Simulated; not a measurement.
## How AgBr (Fm-3m) expands on warming

Wanted: α(T), C_P(T) and B(T) of AgBr in the quasi-harmonic approximation.

Measurements to reproduce:
- volume expansion coefficient 102.3 1e-6/K near room temperature (given in “Descriptors for thermal expansion in solids”, 2017, arXiv:1701.03966)

Method: DFT LDA, scalar-relativistic, plane waves, PAW, in the first sound run; inputs show where later runs differ.

The database entry behind the starting cell differs from later determinations by our own check (about 0.6 % short of the room-temperature cell), so it need not match the best structure at ambient conditions.

### 1. The structure

Symmetry: Fm-3m, No. 225, cubic system. Conventional cell: a = 5.740 Å, b = 5.740 Å, c = 5.740 Å, α = 90.00°, β = 90.00°, γ = 90.00°. Nearest to Ag lie 6 Br at 2.87 Å. Br has 6 Ag at 2.87 Å nearest. Farther neighbours and most contacts between anions are not listed.

### 2. A first coarse run

Before spending time, one coarse run tells the gap and the pressure of the starting cell.

input.yaml

```yaml
crystal:
  lattice:
    - [0.0, 2.87015, 2.87015]
    - [2.87015, 0.0, 2.87015]
    - [2.87015, 2.87015, 0.0]
  atoms:
    - { symbol: Ag, position: [0.0, 0.0, 0.0] }
    - { symbol: Br, position: [0.5, 0.5, 0.5] }
kpoints:
  mp_grid: { grid: [6, 6, 6] }
hamiltonian:
  xc: lda
scf:
  occupations: { method: gaussian, width: 0.1 }
output:
  forces: true
  stress: true
  eigenvalues: true
```

Launch:

```
$ dft run input.yaml --threads 4 --pin off --max-ram 16384MiB --backend cpu --events-out ev --progress --plain --runs-dir out
```

Numbers of over 12 decimals in the logs are rounded to 6 here.

Output:

```text
Engine: dft, x86_64-unknown-linux-gnu
Pseudopotentials: kind: paw
Pseudopotential: Ag, paw, valence charge 19, recommended cutoff 420 eV (normal), Ag.paw
Pseudopotential: Br, paw, valence charge 7, recommended cutoff 420 eV (normal), Br.paw
Functional definition: SPW92
  exchange = slater_x
  correlation = pw_c
Crystal: 2 atoms, lattice volume = 47.287 Å³
Basis set: ecut = 420 eV, 941 PW (Γ)
Bands: 17, of which v1, the nominal top of the filled ones, is band 13 counted from 1 (12 counted from 0)
Symmetry: 48 space group operations
Space group: Fm-3m (ITA 225), of the structure as read, at distance tolerance 3.6e-5 Å
k-points: 16 of 216
Non-local potential: Ag, projectors of the file, l = 0: 3, l = 1: 2, l = 2: 2, l = 3: 1
Non-local potential: Br, projectors of the file, l = 0: 2, l = 1: 2, l = 2: 2
PAW form: soft (Blöchl's): semilocal exchange-correlation on the pseudo side does not see the compensation charge
PAW frozen core: Ag, regenerated for the run's functional, and the local potential with it (the file was generated under x = pbe(κ = 0.804, μ = 0.219515), c = pbe(β = 0.066725))
PAW frozen core: Br, regenerated for the run's functional, and the local potential with it (the file was generated under x = pbe(κ = 0.804, μ = 0.219515), c = pbe(β = 0.066725))
PAW one-centre angular grid: Ag, 590 points (default); XC on 64 Gauss nodes
PAW one-centre angular grid: Br, 110 points (default); XC on 64 Gauss nodes
Initial density: superposition of atomic densities (neutral atoms: chi_scale 0, normalization atom), corrected by the library's trained network
Initial wavefunctions: pseudopotential atomic-orbital guess
Functional: x = slater, c = lda
SCF iter   1: F=—  HF=-10152.424441 eV  |F-HF|=—  |Δ(HF+E_count)|=         —  Δρ=9.30e-3  dr2=3.38e-2  ethr=1.77e-3  ⟨swp⟩=5.7  Hψ=1270  notcnv=0
preconditioner: auto → none  [insulator: Δε(μ)=0.277 eV  Ē_g=10.376 eV  σ=0.100 eV  W_gap=0.92  n_scr=14 (ndim 8)  ℏωp=22.9 eV  f_vac=0.022  D(μ)=0.04/eV (n_scr^D=0)  ε∞_Penn≈5.9]
SCF iter   2: F=—  HF=-10152.417899 eV  |F-HF|=—  |Δ(HF+E_count)|=   6.54e-3  Δρ=4.55e-3  dr2=6.64e-3  ethr=1.30e-4  ⟨swp⟩=2.8  Hψ=613  notcnv=0
SCF iter   3: F=—  HF=-10152.415970 eV  |F-HF|=—  |Δ(HF+E_count)|=   1.93e-3  Δρ=1.83e-3  dr2=7.05e-4  ethr=2.55e-5  ⟨swp⟩=2.5  Hψ=447  notcnv=0
SCF iter   4: F=—  HF=-10152.415814 eV  |F-HF|=—  |Δ(HF+E_count)|=   1.56e-4  Δρ=4.73e-4  dr2=6.26e-5  ethr=2.71e-6  ⟨swp⟩=2.1  Hψ=418  notcnv=0
SCF iter   5: F=—  HF=-10152.415773 eV  |F-HF|=—  |Δ(HF+E_count)|=   4.07e-5  Δρ=3.53e-5  dr2=2.78e-7  ethr=2.41e-7  ⟨swp⟩=1.3  Hψ=286  notcnv=0
SCF iter   6: F=-10152.415773 eV  HF=-10152.415773 eV  |F-HF|=2.15e-9  |Δ(HF+E_count)|=   1.77e-8  Δρ=5.11e-6  dr2=5.59e-9  ethr=3.85e-10  ⟨swp⟩=6.9  Hψ=1373  notcnv=0
SCF 1 converged in 6 iterations: F = -10152.415773 eV  dr2 = 5.59e-9
  greatest PAW one-centre occupation: 1.002 electrons in one spin orbital (limit 2), on the Ag atom at site 0 (counted from 0), in its partial waves of l = 0
SCF converged after 6 iterations
Free energy (F): -10152.415773 eV
Harris-Foulkes:  -10152.415773 eV  (|F-HF|=2.15e-9)
Internal energy: -10152.415731 eV  (E = F + TS)
E sigma→0 (E₀):  -10152.415752 eV
Entropy (-TS):   -0.000042 eV (-0.021 meV/atom)
Fermi energy:    8.093545 eV
--- Per-component energies (eV) ---
  E_band       = -370.455106
  E_kinetic    = 661.238081
  E_local      = -3329.593437  (includes V_loc(G=0)·N_el)
  E_nonlocal   = 161.741897
  E_hartree    = 1451.482115
  E_xc         = -442.545478
  E_vxc        = -336.474503  (∫ρ·V_xc dr)
  E_paw        = -5934.351978  (= ΣΔE_a)
  E_vpaw       = -430.336011  (= ΣTr[D̂ρ^β])
  E_aug_tail   = 0.000264  (compensation charges beyond the density's cutoff)
  E_ewald      = -2721.318514
  E_core_change = 0.931319  (= ΣΔE_core)
  E_smearing   = -0.000042  (= −TS)
  E_closure    = 0.000000  (closes the sum)
  Σ components = -10152.415773   (vs F -10152.415773, Δ=0.00e0)
--- Forces (eV/Å), atoms counted from 1 ---
  atom   1  Ag    -0.00000000     0.00000000     0.00000000
  atom   2  Br     0.00000000     0.00000000     0.00000000
  max |Σ_I F_I| component: 1.77e-30 eV/Å
--- Stress (GPa, compression-positive) ---
       -4.191672       0.000000       0.000000
        0.000000      -4.191672       0.000000
        0.000000       0.000000      -4.191672
  P = ⅓ Tr σ = -4.1917 GPa (-41.917 kbar)
--- Band table (eV; the first three rows and the last of 16) ---
  k-point 0: bands = [... 9 lower, 5.0255, 5.9479, 5.9479, 5.9479, 8.2563, 17.7307, 17.7307, 17.7307]
  k-point 1: bands = [... 9 lower, 5.1012, 5.4945, 6.6403, 6.6403, 9.6261, 15.7601, 16.8759, 16.8759]
  k-point 2: bands = [... 9 lower, 5.2590, 5.5836, 7.5030, 7.5030, 11.1455, 14.3303, 15.1686, 15.1686]
  k-point 15: bands = [... 9 lower, 5.4491, 5.4624, 5.5326, 6.1851, 10.6864, 14.9986, 15.8650, 15.9595]
```

Elapsed: 0.33 s, on 4 threads of Intel Xeon Platinum 8488C (Sapphire Rapids), shared host; peak memory 0.34 GiB; 0.76 s of CPU time.

Reading the cycles: dr2 is the Hartree energy of the density residual (eV), the measure of convergence; HF is the Harris–Foulkes estimate of the energy, which meets the free energy F at convergence.

This step gave:

| Item | Value |
| --- | --- |
| pressure | -4.192 GPa |
| volume per atom | 23.64 Å³ |
| gap on the k-mesh | 0.3761 eV |

The start is under -4.2 GPa at this level and looks like an insulator or semiconductor on this mesh.

### 3. Relaxation

Phonons are second derivatives about a minimum, so cell and atoms are relaxed first, inside the symmetry of the start.

input.yaml, the sections that differ from step 2:

```yaml
kpoints:
  mp_grid: { grid: [10, 10, 10] }
scf:
  occupations: { method: gaussian, width: 0.02 }
output:
  forces: true
  stress: true
  eigenvalues: true
  write_density: true
  write_potential: true
  elf: true
  volumetric_format: npy
relax:
  adjacent_minimum: "off"
  f_tol: 0.005
  max_steps: 80
  cell: { stress_tol: 0.05 }
# crystal, hamiltonian: as in step 2
```

Output:

```text
[...]
Crystal: 2 atoms, lattice volume = 47.287 Å³
Basis set: ecut = 420 eV, 941 PW (Γ)
Bands: 17, of which v1, the nominal top of the filled ones, is band 13 counted from 1 (12 counted from 0)
Symmetry: 48 space group operations
[...]
k-points: 47 of 1000
[...]
SCF iter   1: F=—  HF=-10152.426349 eV  |F-HF|=—  |Δ(HF+E_count)|=         —  Δρ=9.33e-3  dr2=3.40e-2  ethr=1.77e-3  ⟨swp⟩=5.1  Hψ=3951  notcnv=0
[...]
SCF iter   6: F=-10152.417604 eV  HF=-10152.417604 eV  |F-HF|=2.74e-9  |Δ(HF+E_count)|=   2.93e-8  Δρ=5.37e-6  dr2=6.53e-9  ethr=3.85e-10  ⟨swp⟩=10.9  Hψ=6184  notcnv=0
SCF 1 converged in 6 iterations: F = -10152.417604 eV  dr2 = 6.53e-9
[...]
relax step   1: F+E_penalty+E_count = -10152.41760351 eV  Δ(F+E_penalty+E_count) = +0.000e0 eV  max|allowed force component| = 3.366e-29 eV/Å  Δτ_max = 0.0000 Å  P = -4.216 GPa  Ω = 47.287 Å³  (6 SCF iters, dr2 threshold 1.00e-7 eV, accepted)
Crystal: 2 atoms, lattice volume = 42.188 Å³
Basis set: ecut = 420 eV, 869 PW (Γ)
[...]
iter 1 solved again at ethr=4.37e-6 eV; its pass at ethr=3.10e-3 eV (dr2=1.14e-3 eV) is discarded
[...]
SCF iter   5: F=-10152.464044 eV  HF=-10152.464044 eV  |F-HF|=2.02e-8  |Δ(HF+E_count)|=   5.63e-7  Δρ=1.85e-5  dr2=5.81e-8  ethr=7.69e-10  ⟨swp⟩=8.5  Hψ=6015  notcnv=0
SCF 2 converged in 5 iterations: F = -10152.464044 eV  dr2 = 5.81e-8
relax step   2: F+E_penalty+E_count = -10152.46404363 eV  Δ(F+E_penalty+E_count) = -4.644e-2 eV  max|allowed force component| = 2.991e-30 eV/Å  Δτ_max = 0.0000 Å  P = +2.140 GPa  Ω = 42.188 Å³  energy of the carried Pulay correction = +9.561e-4 eV  (5 SCF iters, dr2 threshold 2.00e-7 eV, accepted)
Crystal: 2 atoms, lattice volume = 43.777 Å³
[...]
SCF iter   4: F=-10152.472056 eV  HF=-10152.472056 eV  |F-HF|=1.71e-8  |Δ(HF+E_count)|=   2.84e-6  Δρ=1.54e-5  dr2=3.87e-8  ethr=7.69e-10  ⟨swp⟩=8.9  Hψ=6542  notcnv=0
SCF 3 converged in 4 iterations: F = -10152.472056 eV  dr2 = 3.87e-8
relax step   3: F+E_penalty+E_count = -10152.47205602 eV  Δ(F+E_penalty+E_count) = -8.012e-3 eV  max|allowed force component| = 2.051e-29 eV/Å  Δτ_max = 0.0000 Å  P = -0.366 GPa  Ω = 43.777 Å³  energy of the carried Pulay correction = +6.466e-4 eV  (4 SCF iters, dr2 threshold 2.00e-7 eV, accepted)
[...]
relax step   4: F+E_penalty+E_count = -10152.47239494 eV  Δ(F+E_penalty+E_count) = -3.389e-4 eV  max|allowed force component| = 1.479e-30 eV/Å  Δτ_max = 0.0000 Å  P = -0.025 GPa  Ω = 43.538 Å³  energy of the carried Pulay correction = +6.926e-4 eV  (3 SCF iters, dr2 threshold 2.00e-7 eV, accepted)
[...]
SCF iter   6: F=-10152.471622 eV  HF=-10152.471622 eV  |F-HF|=0.00e0  |Δ(HF+E_count)|=  1.82e-11  Δρ=6.48e-8  dr2=5.68e-13  ethr=1.00e-12  ⟨swp⟩=6.0  Hψ=3627  notcnv=0
SCF 5 converged in 6 iterations: F = -10152.471622 eV  dr2 = 5.68e-13
relax step   5: F+E_penalty+E_count = -10152.47162163 eV  Δ(F+E_penalty+E_count) = +7.733e-4 eV  max|allowed force component| = 2.367e-30 eV/Å  Δτ_max = 0.0000 Å  P = -0.019 GPa  Ω = 43.538 Å³  stress off target by 1.92e-2 GPa  SCF on the basis re-selected at this cell (its energy is not comparable with the rows above)  (6 SCF iters)
basis re-selected at this cell: Δ(F+E_penalty+E_count) = +7.733e-4 eV, ΔP = +0.005 GPa vs the last step (what re-selecting the basis moved, of the pressure what is left beyond the Pulay correction that the steps carried, after the strain that the cell walked since its last selection, with what the two solves' SCF thresholds leave and, on support functions, any second-order correction that the steps lacked; it is no measure of the basis error at this ecutwfc). The dense FFT grid was sized anew with the basis: this SCF ran on 27×27×27 points, the steps before it on 30×30×30, so part of this shift can come from that change (see relax.cell in the input reference). [rest of the remark cut]
SCF converged after 6 iterations
Free energy (F): -10152.471622 eV
[...]
Internal energy: -10152.471622 eV  (E = F + TS)
E sigma→0 (E₀):  -10152.471622 eV
Fermi energy:    9.531379 eV
[...]
--- Stress (GPa, compression-positive) ---
       -0.019202      -0.000000      -0.000000
       -0.000000      -0.019202       0.000000
       -0.000000       0.000000      -0.019202
  P = ⅓ Tr σ = -0.0192 GPa (-0.192 kbar)
--- Band table (eV; the first three rows and the last of 47) ---
  k-point 0: bands = [... 9 lower, 6.0941, 7.0974, 7.0974, 7.0974, 9.7215, 19.1786, 19.1786, 19.1786]
  k-point 1: bands = [... 9 lower, 6.1270, 6.7655, 7.4745, 7.4745, 10.3870, 18.0438, 18.9735, 18.9735]
  k-point 2: bands = [... 9 lower, 6.2203, 6.6346, 8.1142, 8.1142, 11.5668, 16.7723, 17.9724, 17.9724]
  k-point 46: bands = [... 9 lower, 6.6456, 6.6474, 6.7071, 7.4434, 12.6594, 16.5401, 16.7968, 17.2711]
--- Relaxed structure (4 steps of the walk, 4 accepted, 1 SCFs on fresh bases) ---
  F+E_penalty+E_count = -10152.47162163 eV   max|allowed force component| = 2.367e-30 eV/Å   (the final SCF, on the basis selected at the relaxed cell)
  cell:  # Å, volume = 43.5375 Å³
    - [0, 2.792187, 2.792187]
    - [2.792187, 0, 2.792187]
    - [2.792187, 2.792187, 0]
  atoms:
    - { symbol: Ag, position: [0, 0, 0] }
    - { symbol: Br, position: [0.5, 0.5, 0.5] }
```

Run time: 2.3 s. Hardware: 4 threads; peak memory 0.41 GiB.

Step by step:

| step | energy less that of the first step (eV) | largest force component (eV/Å) | pressure (GPa) | volume (Å³) |
| --- | --- | --- | --- | --- |
| 1 | 0.0000 | 0.0000 | -4.22 | 47.29 |
| 2 | -0.0464 | 0.0000 | 2.14 | 42.19 |
| 3 | -0.0545 | 0.0000 | -0.37 | 43.78 |
| 4 | -0.0548 | 0.0000 | -0.02 | 43.54 |
| 5* | -0.0540 | 0.0000 | -0.02 | 43.54 |

Relaxation steps marked * repeat the geometry before them on a plane-wave basis chosen anew for their cell, so energy and pressure can jump there.

Forces are held to the 48 operations that the run works with; a distortion that breaks them can't arise in this run.

| conventional cell, symmetrised | before | after | change |
| --- | --- | --- | --- |
| a (Å) | 5.740 | 5.584 | -2.7 % |
| b (Å) | 5.740 | 5.584 | -2.7 % |
| c (Å) | 5.740 | 5.584 | -2.7 % |
| volume (Å³/atom) | 23.64 | 21.77 | -7.9 % |

The relaxed structure:

```xyz
2
Lattice="0.0000 2.7922 2.7922 2.7922 0.0000 2.7922 2.7922 2.7922 0.0000" Properties=species:S:1:pos:R:3 pbc="T T T"
Ag    0.0000    0.0000    0.0000
Br    2.7922    2.7922    2.7922
```

Numbers from this step:

| Quantity | Value |
| --- | --- |
| pressure | -0.01920 GPa |
| gap on the k-mesh | 0.3823 eV |
| volume per atom | 21.77 Å³ |

Electrostatic potential energy in the ac plane of the conventional cell at fractional y = 0.000, with atoms of Ag and Br within 0.2 Å of it. With pseudopotentials it is smooth inside the atoms' cores, unlike the true potential.

Ten even steps from '0' (-67 eV) to '9' (13 eV), each cell a mean:
```
457997100489864
678998534799976
899999988999998
999999999999999
899999988999998
369998766799974
027997544689840
016997544689830
138998655799951
689999877899987
999999999999999
999999999999999
789999867999987
568998312699975
457996100389864
```
Columns run along a (5.6 Å; values clipped at the 3rd and 97th percentile), rows up along c (5.6 Å), edges of the conventional cell, whose origin can differ from the input's. Atoms in or near the plane, at fractional coordinates: Ag at (0.00, 0.00), Ag at (0.50, 0.50), Br at (0.50, 0.00), Br at (0.00, 0.50).

ELF in the ac plane of the conventional cell at fractional y = 0.000, with atoms of Ag and Br within 0.2 Å of it. It is the smooth field of the valence electrons, not physical close to the nuclei.

Ten even steps from '_' (0.04) to '@' (0.83), each cell a mean:
```
%%**--..++@@++..--@@%%::::++%%
**==::..==@@@@%%@@@@##....--++
::::..__::**%%@@%%##--____..::
::::..____..::--::::______..::
%%##++::__....::::..____--##%%
%%@@@@==..::==++++--..::##@@@@
..**@@++..--**%%##++::::%%@@--
__++@@++..==##@@%%++::--@@%%..
==%%@@++..--**##**==..::%%@@++
@@@@##--__..--==--::....**@@@@
**++--..____........____::==++
....____..--++++++==::____....
==--..__--##@@@@@@@@++....::--
##++--..++@@%%++**@@##::::==**
@@##==..**@@==__..%%%%::::**%%
```
Columns run along a (5.6 Å), rows up along c (5.6 Å), edges of the conventional cell, whose origin can differ from the input's. Atoms in or near the plane, at fractional coordinates: Ag at (0.00, 0.00), Ag at (0.50, 0.50), Br at (0.50, 0.00), Br at (0.00, 0.50).

Valence density in the ac plane of the conventional cell at fractional y = 0.000, with atoms of Ag and Br within 0.2 Å of it. It is the smooth field of the valence electrons, not physical close to the nuclei.

Ten steps, logarithmic in the rise over the least value, from '_' (0 e/Å³) to '@' (18 e/Å³), each cell a mean:
```
@@##==..::----::----::..--**@@
##++::....::--==----..__..==**
--::..____..::::::..______..--
....________......__________..
::::..____..::--::..______..::
==--::....::++****==..__..----
--==--....==%%@@%%**::..::----
..----::::++%%@@@@**--..::==::
--==--....--##%%%%++::..::----
----..____..--++==::..__..::--
::..________..::....______..::
....________..::....______....
++--..____..------::..__..::==
%%**--....--==--==--::..::++##
@@%%++..::----..--==::..--##@@
```
Columns run along a (5.6 Å), rows up along c (5.6 Å), edges of the conventional cell, whose origin can differ from the input's. Atoms in or near the plane, at fractional coordinates: Ag at (0.00, 0.00), Ag at (0.50, 0.50), Br at (0.50, 0.00), Br at (0.00, 0.50).

The relaxation ends with a pressure of -0.02 GPa.

### 4. Tight relaxation

The relaxation is repeated with tighter thresholds on force and stress, since phonons are sensitive to what is left; a change of mesh or smearing in the input moves the cell too.

input.yaml

```yaml
crystal:
  lattice:
    - [0.0, 2.7921872107, 2.7921872107]
    - [2.7921872107, 0.0, 2.7921872107]
    - [2.7921872107, 2.7921872107, 0.0]
  atoms:
    - { symbol: Ag, position: [0.0, 0.0, 0.0] }
    - { symbol: Br, position: [0.5, 0.5, 0.5] }
kpoints:
  mp_grid: { grid: [12, 12, 12] }
hamiltonian:
  xc: lda
scf:
  occupations: { method: fixed }
output:
  forces: true
  stress: true
  eigenvalues: true
relax:
  adjacent_minimum: "off"
  f_tol: 0.001
  max_steps: 60
  cell: { stress_tol: 0.01 }
```

Output:

```text
[...]
Crystal: 2 atoms, lattice volume = 43.538 Å³
Basis set: ecut = 420 eV, 869 PW (Γ)
Bands: 17, of which v1, the nominal top of the filled ones, is band 13 counted from 1 (12 counted from 0)
Symmetry: 48 space group operations
[...]
k-points: 72 of 1728
[...]
k-point 71: bands = [... 9 lower, 6.6525, 6.7053, 6.7053, 7.4822, 13.0767, 16.2903, 16.8691, 16.8691]
--- Relaxed structure (3 steps of the walk, 3 accepted, 1 SCFs on fresh bases) ---
[...]
cell:  # Å, volume = 43.5238 Å³
    - [0, 2.791893, 2.791893]
    - [2.791893, 0, 2.791893]
    - [2.791893, 2.791893, 0]
  atoms:
    - { symbol: Ag, position: [0, 0, 0] }
    - { symbol: Br, position: [0.500000, 0.500000, 0.500000] }
[key lines of the parts left out:]
SCF converged after 5 iterations
Free energy (F): -10152.471649 eV
Fermi energy:    9.344936 eV
P = ⅓ Tr σ = 0.0002 GPa (0.002 kbar)
```

Run time: 2.3 s. Hardware: 4 threads; peak memory 0.42 GiB; 7.6 s of CPU time.

Little changed from the start: no atom moved by 0.005 Å and no cell edge by 0.1 %.

Numbers from this step:

```yaml
pressure: 1.74e-4 GPa
gap_on_the_k_mesh: 0.3824 eV
volume_per_atom: 21.76 Å³
```

The residual pressure is 1.7e-4 GPa, small enough for phonons.

[end of part 1 of 4]

[Logs are printed without paths, hosts, clocks, repeated set-up lines and the standing remarks that a program may print on its own settings, such as how far it seeks lower states.]

[Hosts, paths, dates, database ids (printed as entryN), source tags and the programs' standing remarks are cut or masked in the printed files.]

[A step with changed settings may run another functional than the one named; its input shows which.]

[Pressures of single members of a volume series are the stress at the run's cutoff; with an incomplete basis they can lie off −dE/dV of the same runs, and they are not shown converged.]
